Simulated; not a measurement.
# Quasiparticle gap of B2O3 (Cmc2_1), part 2 of 2

How far does one-shot GW move the LDA gap of B2O3 (Cmc2_1)?

LDA, then G0W0 on it, plane waves, PAW. Known limits of the many-body steps: finite bands, screening cutoff and k mesh; no spin-orbit coupling in G0W0.

So far. Step 2 (Bands along the symmetry lines): Over mesh and path the gap is 8.388 eV, from k = (0.167, -0.167, 0.333) to k = Γ. The least direct gap found is 8.680 eV, at k = Γ. The pressure in this cell is -6 GPa; the cell is kept.

In doubt: masses and optical values from hybrid runs of this build are listed as unsure (in some of the runs), which bears on the screening that GW takes from such a start.

### Step 3. The quasiparticle correction

G0W0 replaces the xc potential by a self-energy built once from the orbitals of the start. Levels are corrected in the window of bands that the input names, at points of the mesh.

This step: G0W0 on LDA, plane waves, PAW; PAW set soft_1.

input.yaml reads:

```yaml
crystal:
  lattice:
    - [3.9086529575, -2.3092248122, 0.0]
    - [3.9086529575, 2.3092248122, 0.0]
    - [0.0, 0.0, 4.1334285]
  atoms:
    - { symbol: B, position: [0.32444873, 0.00555993, 0.43220547] }
    - { symbol: B, position: [0.67555127, 0.99444007, 0.93220547] }
    - { symbol: B, position: [0.00555993, 0.32444873, 0.93220547] }
    - { symbol: B, position: [0.99444007, 0.67555127, 0.43220547] }
    - { symbol: O, position: [0.24511893, 0.75488107, 0.49981437] }
    - { symbol: O, position: [0.75488107, 0.24511893, 0.99981437] }
    - { symbol: O, position: [0.66052302, 0.92112219, 0.58158635] }
    - { symbol: O, position: [0.33947698, 0.07887781, 0.08158635] }
    - { symbol: O, position: [0.92112219, 0.66052302, 0.08158635] }
    - { symbol: O, position: [0.07887781, 0.33947698, 0.58158635] }
kpoints:
  mp_grid: { grid: [6, 6, 6] }
hamiltonian:
  xc: lda
  pseudopotentials: { kind: paw, paw: { folder: soft_1 }, xc_functional: pbe }
scf:
  occupations: { method: fixed }
gw:
  n_empty_bands: 409
  ecut_chi: 180.0
  qp_bands: [v3, c3]
  qp_kpoints: band_edges
  screening: { model: contour_deformation }
```

Launch:

```sh
> dft run input.yaml --threads 3 --pin off --max-ram 92160MiB --backend cuda --events-out ev --progress --plain --runs-dir out --devices 1 --max-vram 13GiB
```

Numbers of over 12 decimals in the logs are rounded to 6 here.

What it wrote:

```text
GPUs: using 1 of 1 available (devices: 1).
[...]
GPU FFT provider: cuFFT
GPU libraries: cuBLAS 13.8.2, cuFFT 12.4.0, cuSOLVER 12.3.4
Crystal: 10 atoms, lattice volume = 74.616 Å³
Basis set: ecut = 420 eV, 1459 PW (Γ)
Bands: 34, of which v1, the nominal top of the filled ones, is band 24 counted from 1 (23 counted from 0)
Symmetry: 4 space group operations
[...]
k-points: 52 of 216 (time reversal used)
[...]
GPU buffer pool allocated for 30720 grid points (all kernels)
[...]
SCF iter   1: F=—  HF=-3943.493559 eV  |F-HF|=—  |Δ(HF+E_count)|=         —  Δρ=1.30e-1  dr2=9.48e0  ethr=3.10e-3  ⟨swp⟩=5.1  Hψ=6712  notcnv=0  defer=376
[...]
SCF iter   8: F=-3940.559864 eV  HF=-3940.559864 eV  |F-HF|=1.70e-9  |Δ(HF+E_count)|=   3.36e-7  Δρ=5.52e-6  dr2=2.04e-8  ethr=2.08e-10  ⟨swp⟩=10.6  Hψ=7135  notcnv=0
SCF 1 converged in 8 iterations: F = -3940.559864 eV  dr2 = 2.04e-8
[...]
NSCF: frozen V_eff on 52 k-points, pencils in batches of 32, up to order 136
the band table was solved once the SCF had ended and its energy, with any forces and stress, was formed, with the checks that follow a solve (7274 applications of the Hamiltonian). They found nothing against the state; the energy, forces and stress were not computed again (output.eigenvalues in the input reference)
[...]
NSCF: frozen V_eff on 52 k-points
G₀W₀ screening: q 1/52
[... further progress lines ...]
[...]
SCF converged after 8 iterations
Free energy (F): -3940.559864 eV
[...]
Internal energy: -3940.559864 eV  (E = F + TS)
E sigma→0 (E₀):  -3940.559864 eV
Fermi energy:    5.576139 eV
[...]
--- Band table (eV; the first three rows and the last of 52) ---
  k-point 0: bands = [... 20 lower, 4.1366, 4.9244, 5.2559, 5.2843, 13.9641, 14.5255, 15.0457, 15.8887, ... 6 higher]
  k-point 1: bands = [... 20 lower, 4.4982, 4.5963, 5.2742, 5.3707, 14.4204, 14.7654, 15.2256, 15.7335, ... 6 higher]
  k-point 2: bands = [... 20 lower, 4.5565, 4.8273, 5.3336, 5.5375, 14.8512, 14.8831, 15.3682, 15.4247, ... 6 higher]
  k-point 51: bands = [... 20 lower, 4.2808, 4.2808, 5.0317, 5.0317, 14.7992, 14.7992, 15.0182, 15.0182, ... 6 higher]
--- G₀W₀: contour deformation, 5 samples at zero and on the imaginary axis and 2 off it, 216 q-points, 409 empty bands' worth ---
  eigenvalues of the whole cell's RPA ε∞ on this k-mesh (on a slab, of 1 + 4πα/V) = 2.8668, 2.9124, 3.0179; static W/v taken at q = 0 is 0.341068
  bands read: the sum over 433 bands ends inside a degenerate multiplet in 13 slots, whose members it reads at an even weight; the widest, k=3: bands 433 to 434 (counted from 1) at 1/2 each
  gw.qp_kpoints: band_edges: 52 of 52 stored k-points solved, in 1 pass; an edge of the gap read off the rows below is read off those points alone
    ik  band        ε_KS         Σx   Σc(E_QP)       V_xc       Z   E_QP_lin       E_QP  E_QP is
     0    22      4.9244   -26.8572     4.1336   -21.2620  0.8132     3.4493     3.4628  root
     0    23      5.2559   -26.9106     4.3798   -20.9571  0.8108     3.6657     3.6823  root
     0    24      5.2843   -26.9715     4.1391   -21.3423  0.8108     3.7797     3.7943  root
     0    25     13.9641    -8.5874    -4.3008   -14.2730  0.8607    15.3572    15.3489  root
     0    26     14.5255    -7.4730    -4.8442   -14.1705  0.8536    16.3955    16.3789  root
     0    27     15.0457    -7.0227    -4.9024   -13.6961  0.8561    16.8320    16.8166  root
     1    22      4.5963   -26.0074     4.1242   -20.3370  0.8116     3.0337     3.0502  root
     1    23      5.2742   -26.9725     4.1759   -21.2903  0.8105     3.7529     3.7680  root
     1    24      5.3707   -27.1921     4.4187   -21.2165  0.8105     3.7977     3.8138  root
     1    25     14.4204    -8.8079    -4.3080   -14.5490  0.8585    15.8626    15.8534  root
     1    26     14.7654    -7.5401    -4.8778   -14.2680  0.8531    16.6324    16.6156  root
     1    27     15.2256    -7.5678    -5.0430   -14.4430  0.8515    17.0750    17.0579  root
     2    22      4.8273   -26.9500     4.2217   -21.2328  0.8121     3.3172     3.3317  root
     2    23      5.3336   -27.1559     4.3194   -21.3008  0.8099     3.7822     3.7979  root
     2    24      5.5375   -27.4962     4.4098   -21.5680  0.8104     4.0042     4.0192  root
     2    25     14.8512    -8.9224    -5.1769   -15.9602  0.8472    16.7297    16.7120  root
     2    26     14.8831    -8.7433    -5.1878   -15.7893  0.8470    16.7591    16.7414  root
     2    27     15.3682    -7.7810    -4.9905   -14.6239  0.8512    17.2382    17.2206  root
     3    22      4.7384   -26.5527     4.1718   -20.8543  0.8117     3.1962     3.2118  root
     3    23      5.5294   -27.5223     4.3901   -21.6221  0.8102     4.0045     4.0193  root
     3    24      5.5294   -27.5223     4.3901   -21.6221  0.8102     4.0045     4.0193  root
     3    25     14.4113    -8.8095    -5.1002   -15.7070  0.8496    16.2244    16.2085  root
     3    26     14.4113    -8.8095    -5.1002   -15.7070  0.8496    16.2244    16.2085  root
     3    27     16.0393    -9.4591    -5.1502   -16.4820  0.8431    17.9310    17.9120  root
     4    22      4.9415   -26.8099     4.1162   -21.2336  0.8129     3.4677     3.4813  root
     4    23      5.0598   -26.6393     4.2436   -20.8518  0.8114     3.5000     3.5160  root
     4    24      5.3281   -27.1640     4.3707   -21.2352  0.8095     3.7538     3.7701  root
     4    25     14.2803    -8.5904    -4.3544   -14.4287  0.8584    15.7740    15.7642  root
     4    26     14.6683    -7.7556    -4.8660   -14.4423  0.8530    16.5051    16.4890  root
     4    27     14.9808    -7.3251    -4.9531   -14.1088  0.8541    16.8280    16.8114  root
     5    22      4.6804   -26.4226     4.1921   -20.7020  0.8120     3.1364     3.1520  root
     5    23      5.1386   -26.8712     4.2769   -21.0594  0.8106     3.5879     3.6036  root
     5    24      5.4157   -27.2505     4.3550   -21.3597  0.8101     3.8644     3.8800  root
     5    25     14.6136    -8.5414    -4.4731   -14.6074  0.8559    16.2181    16.2064  root
     5    26     14.8647    -8.0533    -4.8277   -14.6555  0.8527    16.6545    16.6391  root
     5    27     15.0864    -8.0262    -5.0159   -14.8993  0.8504    16.9611    16.9436  root
     6    22      4.7497   -26.7446     4.2603   -20.9526  0.8109     3.2021     3.2179  root
     6    23      5.2967   -27.1767     4.3434   -21.3034  0.8103     3.7514     3.7668  root
     6    24      5.5507   -27.4820     4.3639   -21.6133  0.8105     4.0312     4.0458  root
     6    25     14.5826    -8.8656    -5.0790   -15.7747  0.8488    16.4292    16.4126  root
[...]
50    22      4.4666   -27.4220     4.4497   -21.4661  0.8132     2.9463     2.9604  root
    50    23      4.9592   -26.7599     4.3637   -20.8282  0.8090     3.3741     3.3911  root
    50    24      5.0772   -26.6854     4.2688   -20.8715  0.8090     3.5156     3.5322  root
    50    25     14.6656    -8.5693    -4.9708   -15.4376  0.8509    16.5805    16.5630  root
    50    26     14.7836    -8.7686    -5.1148   -15.8015  0.8485    16.7200    16.7017  root
    50    27     15.3018    -8.9301    -5.0080   -15.7852  0.8477    17.1663    17.1489  root
    51    22      4.2808   -27.2825     4.5323   -21.2106  0.8118     2.7260     2.7412  root
    51    23      5.0317   -26.7264     4.3145   -20.8554  0.8089     3.4584     3.4751  root
    51    24      5.0317   -26.7264     4.3145   -20.8554  0.8089     3.4584     3.4751  root
    51    25     14.7992    -8.7629    -5.0351   -15.7171  0.8491    16.7365    16.7183  root
    51    26     14.7992    -8.7629    -5.0351   -15.7171  0.8491    16.7365    16.7183  root
    51    27     15.0182    -9.2997    -4.9850   -16.1318  0.8466    16.8824    16.8653  root
```

Run time: 4.9 min. Hardware: 1 × NVIDIA H100 80GB HBM3 (shared by 6 runs) with 3 threads of AMD EPYC 7R13 (Zen 3), shared host; peak memory 3.1 GiB; 9 min of CPU time.

Numbers from this step:

```yaml
bands_summed: 433
rpa_eps_infinity_on_this_mesh_eigenvalues: 2.867, 2.912, 3.018
plane_waves_in_the_screening_matrix: 405
q_points_in_the_mesh: 216
g0w0_gap_over_the_corrected_points: 11.27 eV
k_of_the_valence_top: 0.1667, -0.1667, 0.3333
k_of_the_conduction_bottom: 0, 0, 0
starting_gap_on_the_mesh: 8.388 eV
z_at_the_valence_top: 0.8103
z_at_the_conduction_bottom: 0.8607
least_direct_g0w0_gap_over_the_corrected_points: 11.55 eV
```

Over all 52 irreducible mesh points the G0W0 gap is 11.274 eV, from k = (0.167, -0.167, 0.333) to k = Γ. The LDA gap of this run on the mesh is 8.388 eV. The two states that bound the G0W0 gap lie that far apart at the start, so the correction of the gap is 11.274 − 8.388 = +2.886 eV.

Labels follow the order of the start: v1 is the top filled band, c1 the lowest empty one; levels that stay degenerate share a row, the window can cut a multiplet, doubted levels are not marked in this list, bands outside the window were not corrected, and the list may be a part of the corrected levels. Levels before and after the correction, in eV, zero at the valence-band top of each column:

```
           conduction bottom  valence top
Kohn-Sham               8.39         0.00
     G0W0              11.27         0.00
```

```csv
,level,occupation,energy (eV)
Kohn-Sham,Γ v3,2,-0.652
Kohn-Sham,Γ v2,2,-0.320
Kohn-Sham,Γ v1,2,-0.292
Kohn-Sham,Γ c1,0,8.388
Kohn-Sham,Γ c2,0,8.949
Kohn-Sham,Γ c3,0,9.470
Kohn-Sham,(0.167 -0.167 0.333) v3,2,-0.961
Kohn-Sham,(0.167 -0.167 0.333) v2,2,-0.376
Kohn-Sham,(0.167 -0.167 0.333) v1,2,0.000
Kohn-Sham,(0.167 -0.167 0.333) c1,0,8.776
Kohn-Sham,(0.167 -0.167 0.333) c2,0,9.483
Kohn-Sham,(0.167 -0.167 0.333) c3,0,9.893
G0W0,Γ v3,2,-0.612
G0W0,Γ v2,2,-0.392
G0W0,Γ v1,2,-0.280
G0W0,Γ c1,0,11.274
G0W0,Γ c2,0,12.304
G0W0,Γ c3,0,12.742
G0W0,(0.167 -0.167 0.333) v3,2,-1.036
G0W0,(0.167 -0.167 0.333) v2,2,-0.404
G0W0,(0.167 -0.167 0.333) v1,2,0.000
G0W0,(0.167 -0.167 0.333) c1,0,12.102
G0W0,(0.167 -0.167 0.333) c2,0,12.756
G0W0,(0.167 -0.167 0.333) c3,0,13.347
```

The parts of the quasiparticle energy for the two states that bound the G0W0 gap, in eV on the run's own scale (QP = start + Σx + Σc − Vxc, with Σc at the quasiparticle energy):

```csv
edge,k,band,start,Σx,Σc,Vxc,Z,QP
valence top,"(0.167, -0.167, 0.333)",24,5.576,−27.463,4.343,−21.618,0.810,4.075
conduction bottom,Γ,25,13.964,−8.587,−4.301,−14.273,0.861,15.349
```

### Step 4. Side by side

Each gap is the least one over the points named; times are wall times on shared hosts, not benchmarks. A G0W0 time includes the run's own self-consistent start. Rows marked * are further runs, not shown as steps, whose inputs differ from the G0W0 step on the same start in the columns given; solver thresholds can differ too.

| level | mesh | files, cutoff | bands summed, screening | points | gap (eV) | valence top | conduction bottom | least direct gap (eV) | time |
| --- | --- | --- | --- | --- | --- | --- | --- | --- | --- |
| LDA | 6×6×6 | soft_1 PAW, 420 eV | - | mesh and path | 8.388 | (0.167, -0.167, 0.333) | Γ | 8.680 | 12 s |
| G0W0@LDA* | 6×6×6 | soft_1 PAW, 420 eV | 91, 54 eV | all 52 irreducible mesh points | 11.079 | (0.167, -0.167, 0.333) | Γ | 11.340 | 75 s |
| G0W0@LDA* | 6×6×6 | soft_1 PAW, 420 eV | 214, 108 eV | all 52 irreducible mesh points | 11.085 | (0.167, -0.167, 0.333) | Γ | 11.367 | 91 s |
| G0W0@LDA | 6×6×6 | soft_1 PAW, 420 eV | 433, 180 eV | all 52 irreducible mesh points | 11.274 | (0.167, -0.167, 0.333) | Γ | 11.555 | 4.9 min |
| G0W0@LDA* | 6×6×6 | soft_1 PAW, 420 eV | 214, 108 eV, plasmon pole | all 52 irreducible mesh points | 11.065 | (0.167, -0.167, 0.333) | Γ | 11.350 | 3.4 min |

### Step 5. Summary of results

```
LDA gap over mesh and path                       : 8.388 eV, from k = (0.167, -0.167, 0.333) to k = Γ
G0W0@LDA gap over all 52 irreducible mesh points : 11.274 eV, from k = (0.167, -0.167, 0.333) to k = Γ
GW settings                                      : 6×6×6 mesh, 409 empty bands, screening to 180 eV, PAW set soft_1 files
known limits                                     : finite bands, screening cutoff and k mesh; no spin-orbit coupling in G0W0
```

Over all 52 irreducible mesh points the G0W0 gap is 11.274 eV, from k = (0.167, -0.167, 0.333) to k = Γ. The LDA gap of this run on the mesh is 8.388 eV. The two states that bound the G0W0 gap lie that far apart at the start, so the correction of the gap is 11.274 − 8.388 = +2.886 eV. The valence state moves by 4.075 − 5.576 = −1.501 eV and the conduction state by 15.349 − 13.964 = +1.385 eV, on the run's own scale; with 91 bands the edge states move by −1.006 and +1.685 eV, so the split between the edges depends on the bands and cutoff. Both edges that LDA shows over mesh and path lie at k points where levels were corrected. Levels at other points were not corrected, so a lower G0W0 gap elsewhere in the zone is not ruled out. From 91 bands and 54 eV to 433 bands and 180 eV the gap moves by 11.274 − 11.079 = +0.195 eV (rung by rung 11.079, 11.085, 11.274 eV); bands and screening cutoff rise together, so their parts are not told apart. A line in one over the bands through the two highest rungs gives 11.274 + (11.274 − 11.085) × 214 / (433 − 214) = 11.459 eV, and through the pair below 11.085 + (11.085 − 11.079) × 91 / (214 − 91) = 11.089 eV. The two differ by 0.370 eV, not under the 0.030 eV asked, so the law does not hold well over these rungs and the limit is not known. With the plasmon pole model in place of the contour deformation model and all else as in the G0W0@LDA row with 214 bands, the gap differs by 11.065 − 11.085 = −0.020 eV. G0W0 on other starts in this series, not shown as steps and not all at these settings: 11.517 eV on r2SCAN (6×6×6, soft_1 PAW, 214 bands, 108 eV) and 11.938 eV on HSE06 (6×6×6, soft_1 PAW, 214 bands, 108 eV). The G0W0 runs are scalar-relativistic. No pair of G0W0 runs that differ in the mesh alone is shown (6×6×6 is a supercell whose nearest images lie 25 Å apart), so the error from the mesh is not known here. G0W0@LDA runs of this series with other atomic data on the same mesh, not shown as steps, give 11.105 eV (hard PAW, 930 eV, 214 bands, screening to 108 eV; the table's row with the same empty bands and screening cutoff has 11.085 eV); where bands and cutoffs differ too, the part of the files is not isolated.

[Paths, hosts, dates, memory and timing lines, banners, echoed tables and standing remarks are left out of the program output.]

[Logs are printed without paths, hosts, clocks, repeated set-up lines and the standing remarks that a program may print on its own settings, such as how far it seeks lower states.]

[Runs of the session that timed out or met a known fault of the program may be left out.]

[Cells called generated may have been cut or substituted from an entry of the Crystallography Open Database or the Materials Project.]

[Hosts, paths, dates, database ids (printed as entryN), source tags and the programs' standing remarks are cut or masked in the printed files.]

[Where an RPA ε∞ is given, it is that of the G0W0 mesh and is not shown converged in it. Names of k-points follow the symmetry that the program found, which can be lower than the space group named. Band edges on a path are those of the sampled points; other points can move an edge, and change direct to indirect where valleys lie close.]

[Hybrid gaps are those of their k-mesh and are not shown converged in it.]
